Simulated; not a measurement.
# SiO2 (P3_121): O_i (8-fold void), q = −2, part 2 of 2

How does the lattice of SiO2 (P3_121) respond to O_i (8-fold void) at charge −2, and which states lie at the filling edge? The model is a cell of 72 host atoms with 1 O put in.

Plane-wave PAW DFT, r2SCAN; relaxation and single points of a defect supercell at fixed charge in a uniform background.

So far: Starting point; Relaxing the atoms, r2SCAN.

### 2. Relaxing the atoms, r2SCAN (continued)

Level of this step: plane-wave PAW DFT, r2SCAN; relaxation of all atoms of a defect supercell at fixed charge in a uniform background; PAW set soft_1.

The steps of the relaxation:

| step | energy less that of the first step (eV) | largest force component (eV/Å) |
| --- | --- | --- |
| 1 | 0.0000 | 5.5590 |
| 2 | -3.3260 | 4.3008 |
| 3 | -7.3732 | 4.1903 |
| 4 | -8.7478 | 3.3528 |
| 5 | -9.5609 | 1.5692 |
| 6 | -10.0751 | 1.0627 |
| 7 | -10.2947 | 0.1544 |
| 8 | -10.3076 | 0.0442 |
| 9 | -10.3105 | 0.0104 |

The atoms that moved most (Å, from the sites as typed, ahead of the random displacement, the mean shift of all atoms taken out):

| atom | dx | dy | dz | length |
| --- | --- | --- | --- | --- |
| Si1 | -0.703 | -0.221 | 0.269 | 0.785 |
| Si39 | 0.545 | 0.497 | -0.266 | 0.784 |
| O6 | -0.026 | 0.426 | 0.474 | 0.638 |
| O54 | -0.354 | 0.228 | -0.477 | 0.636 |
| O60 | 0.383 | 0.333 | -0.121 | 0.522 |
| O18 | -0.482 | -0.156 | 0.125 | 0.521 |
| Si47 | -0.387 | 0.041 | 0.213 | 0.443 |
| Si56 | 0.160 | 0.350 | -0.210 | 0.439 |

The largest force component ends at 0.0104 eV/Å, within the tolerance of 0.02 eV/Å. The energy fell by 10.31 eV, counted from the randomly displaced start.

Neighbours of O73 at the end:

```csv
atom,distance (Å)
Si1,1.720
Si39,1.720
O59,2.418
O7,2.420
O44,2.453
O13,2.454
O5,2.516
O43,2.518
```

Among the atoms that came to bonding distance: Si1–O73 1.72 Å (from 2.47); Si39–O73 1.72 Å (from 2.47).

### 3. Levels and charges at this geometry

The relaxed structure is kept and the sampling changed to a 2×2×2 shifted mesh. This run also reports how far each state near the gap is spread.

The sampling is now a 2×2×2 shifted mesh.

The input, qm2.point/input.yaml:

```yaml
crystal:
  checkpoint: "../qm2.relax.run"
  host: checkpoint
total_charge: -2
basis:
  ecutwfc: 500
  xc_grid: 2
hamiltonian:
  xc: r2scan
  pseudopotentials: { kind: paw, paw: { folder: soft_1 } }
kpoints:
  mp_grid: { grid: [2, 2, 2], shift: [0.5, 0.5, 0.5] }
scf:
  occupations: { method: fermi_dirac, width: 0.01 }
  max_iter: 60
output:
  forces: true
  eigenvalues: true
  charged_corrections:
    epsilon: [2.49, 2.49, 2.52]
    static_epsilon: [4.64, 4.64, 4.86]
    defect_position: [1.0, 0.173454, 0.083333]
  eigenstates: { localisation: true }
  populations: true
checkpoint:
  read: "../qm2.relax.run"
  write: "../qm2.point.run"
  compress: false
  write_wavefunctions: false
  write_every: 100000
```

Run with:

```bash
$ dft run input.yaml --threads 8 --pin off --max-ram 22609MiB --backend cpu --events-out ev --progress --plain --runs-dir out
```

Numbers of over 12 decimals in the logs are rounded to 6 here.

Output:

```text
[...]
crystal.checkpoint: the structure is that of <dir>, a `relax` run, at its step 9: its result, under r2scan at a charge of -2 e; 73 atoms read, 0 with a starting moment; crystal.structure_sha256 for this input is
[...]
Crystal: 73 atoms, lattice volume = 908.797 Å³
Basis set: ecut = 500 eV, 23025 PW (Γ), exchange–correlation on 144×144×160 points (8 copies of the dense FFT grid, shifted against one another)
Bands: 269, of which v1, the nominal top of the filled ones, is band 196 counted from 1 (195 counted from 0)
Symmetry: 1 space group operations
[...]
k-points: 4 of 8 (time reversal used)
[...]
Stability of the state it starts from, as read at its close in the unpolarized treatment: not read negative (Ritz values of 1 − χ₀K, real part plus size of imaginary part, from 0.95 to 1.0, by its mixing steps under no symmetry)
[...]
SCF iter   4: F=-43276.088793 eV  HF=-43276.088793 eV  |F-HF|=1.52e-8  |Δ(HF+E_count)|=   7.80e-8  Δρ=2.34e-6  dr2=5.49e-8  dr2_τ=2.12e-9  ethr=2.55e-11  ⟨swp⟩=6.5  Hψ=5230  notcnv=0
SCF 1 converged in 4 iterations: F = -43276.088793 eV  dr2 = 5.49e-8
[...]
SCF converged after 4 iterations
Free energy (F): -43276.088793 eV
[...]
Internal energy: -43276.088793 eV  (E = F + TS)
E sigma→0 (E₀):  -43276.088793 eV
Fermi energy:    6.593182 eV
[...]
--- Forces (eV/Å), atoms counted from 1 ---
  atom   1  Si    -0.00258119     0.01005527    -0.00459555
  atom   2  Si    -0.00306198    -0.00833639    -0.00461030
  [... 2 atoms left out ...]
  atom   5  O      0.00177800    -0.00932496    -0.00262599
  atom   6  O     -0.00833245     0.01222722    -0.00428450
  atom   7  O     -0.00285360    -0.00636297    -0.00292641
  [... 5 atoms left out ...]
  atom  13  O     -0.00226963    -0.00774900     0.00574059
  [... 25 atoms left out ...]
  atom  39  Si    -0.00283072    -0.00071777    -0.00007266
  [... 3 atoms left out ...]
  atom  43  O      0.00372522    -0.00059008     0.00190825
  atom  44  O      0.01471591    -0.00035357     0.00681203
  [... 14 atoms left out ...]
  atom  59  O     -0.00070435    -0.00559327     0.00007841
  [... 13 atoms left out ...]
  atom  73  O     -0.00257129     0.00337755     0.00220015
  max |Σ_I F_I| component: 2.95e-4 eV/Å
[...]
F Makov-Payne    = n/a  (the rows are of the electrons' constant alone; dft place-levels tells what screens the charge)
[...]
--- Band table (eV) ---
[...]
[... further k-points left out ...]
--- Löwdin populations: 73 sites ---
  site symbol       q [e]
     0     Si      2.2802
     1     Si      2.2249
  [... 2 atoms left out ...]
     4      O      6.7975
     5      O      6.7930
     6      O      6.7935
  [... 5 atoms left out ...]
    12      O      6.7933
  [... 25 atoms left out ...]
    38     Si      2.2801
  [... 3 atoms left out ...]
    42      O      6.7976
    43      O      6.7933
  [... 14 atoms left out ...]
    58      O      6.7937
  [... 13 atoms left out ...]
    72      O      6.8733
  spilling = 0.013649 (of n_electrons = 392.000000)
```

The job ended after 56 s (8 threads of Arm Neoverse V2, shared host; peak memory 5.6 GiB).

Reading the cycles: dr2 is the Hartree energy of the density residual (eV), the measure of convergence; HF is the Harris–Foulkes estimate of the energy, which meets the free energy F at convergence.

Under r2SCAN at a 2×2×2 shifted mesh the largest force component on this structure is 0.01 eV/Å.

From eigenstates.tsv, first k-point; energies on the run's zero. The participation number counts the atoms that a state is spread over, of 73; bands count from 0.

| spin | band | energy (eV) | occupation | participation | largest share on | share |
| --- | --- | --- | --- | --- | --- | --- |
| both | 190 | 2.920 | 2.00 | 4.2 | O18 | 0.41 |
| both | 191 | 2.983 | 2.00 | 4.5 | O60 | 0.40 |
| both | 192 | 3.105 | 2.00 | 4.8 | O60 | 0.35 |
| both | 193 | 3.213 | 2.00 | 4.8 | O18 | 0.36 |
| both | 194 | 3.837 | 2.00 | 2.4 | O73 | 0.63 |
| both | 195 | 4.135 | 2.00 | 2.4 | O73 | 0.63 |
| both | 196 | 9.467 | 0.00 | 61.5 | O63 | 0.03 |
| both | 197 | 10.111 | 0.00 | 46.3 | O9 | 0.05 |
| both | 198 | 10.288 | 0.00 | 46.0 | O69 | 0.05 |
| both | 199 | 10.435 | 0.00 | 57.9 | O63 | 0.03 |
| both | 200 | 10.880 | 0.00 | 49.3 | O42 | 0.04 |

Under r2SCAN at the first k-point of a 2×2×2 shifted mesh, the highest filled state is spread over 2 of 73 atoms, and the lowest empty one, 5.33 eV above it, is spread over 62 of 73 atoms.

Valence electrons by atom (Löwdin), nearest atoms first, with the excess over far atoms of the same element, which can also hold differences between inequivalent host sites (the log counts sites from 0):

| atom | distance from the centre (Å) | electrons | excess |
| --- | --- | --- | --- |
| O73 | 0.18 | 6.873 | 0.073 |
| Si39 | 1.69 | 2.280 | 0.069 |
| Si1 | 1.69 | 2.280 | 0.069 |
| O59 | 2.30 | 6.794 | -0.007 |
| O7 | 2.30 | 6.793 | -0.007 |
| O44 | 2.43 | 6.793 | -0.007 |
| O13 | 2.44 | 6.793 | -0.007 |
| O5 | 2.59 | 6.798 | -0.003 |

### 4. What came out

* charge: −2
* total moment: none, the run has no spin polarisation
* energy gained in the first finished relaxation of this state as set up: 10.31 eV, from the start as set up
* largest displacement from the places given at the start: 0.78 Å
* neighbours of O73: Si 1.72, Si 1.72, O 2.42, O 2.42, O 2.45, O 2.45 Å
* highest filled state at the first k-point: spread over 2 of 73 atoms
* lowest empty state at the first k-point: 5.33 eV above it, spread over 62 of 73 atoms

In words: At charge −2 the cell relaxes by 10.31 eV from its start (a figure that depends in part on that start) in its first finished relaxation; after the last one (r2SCAN) atoms stand up to 0.78 Å from the places given at the start; at the first k-point the highest filled state is spread over 2 of 73 atoms and the lowest empty one lies 5.33 eV above it. The energy fell by 10.310 eV from the randomly displaced start; against the sites as typed, Si1 ends farthest off, by 0.78 Å, once the mean shift is taken out. Atoms in the farther half of the cell moved by 0.12 Å (median): the host may distort by itself, the coarse k-points may move its atoms, or the cell is too small for the defect's strain, so these moves and energies may not be those of an isolated defect. What this leaves open: r2SCAN makes the gap too small and tends to spread out bound carriers.

[Logs are printed without paths, hosts, clocks, repeated set-up lines and the standing remarks that a program may print on its own settings, such as how far it seeks lower states.]

[Hosts, paths, dates, database ids (printed as entryN), source tags and the programs' standing remarks are cut or masked in the printed files.]

[A defect's name tells the site on which it was built; relaxed atoms can leave that site.]

[For some hosts the program warned that the k-mesh of the response run may be too coarse for force constants and the static dielectric constant; such warnings are not shown here.]
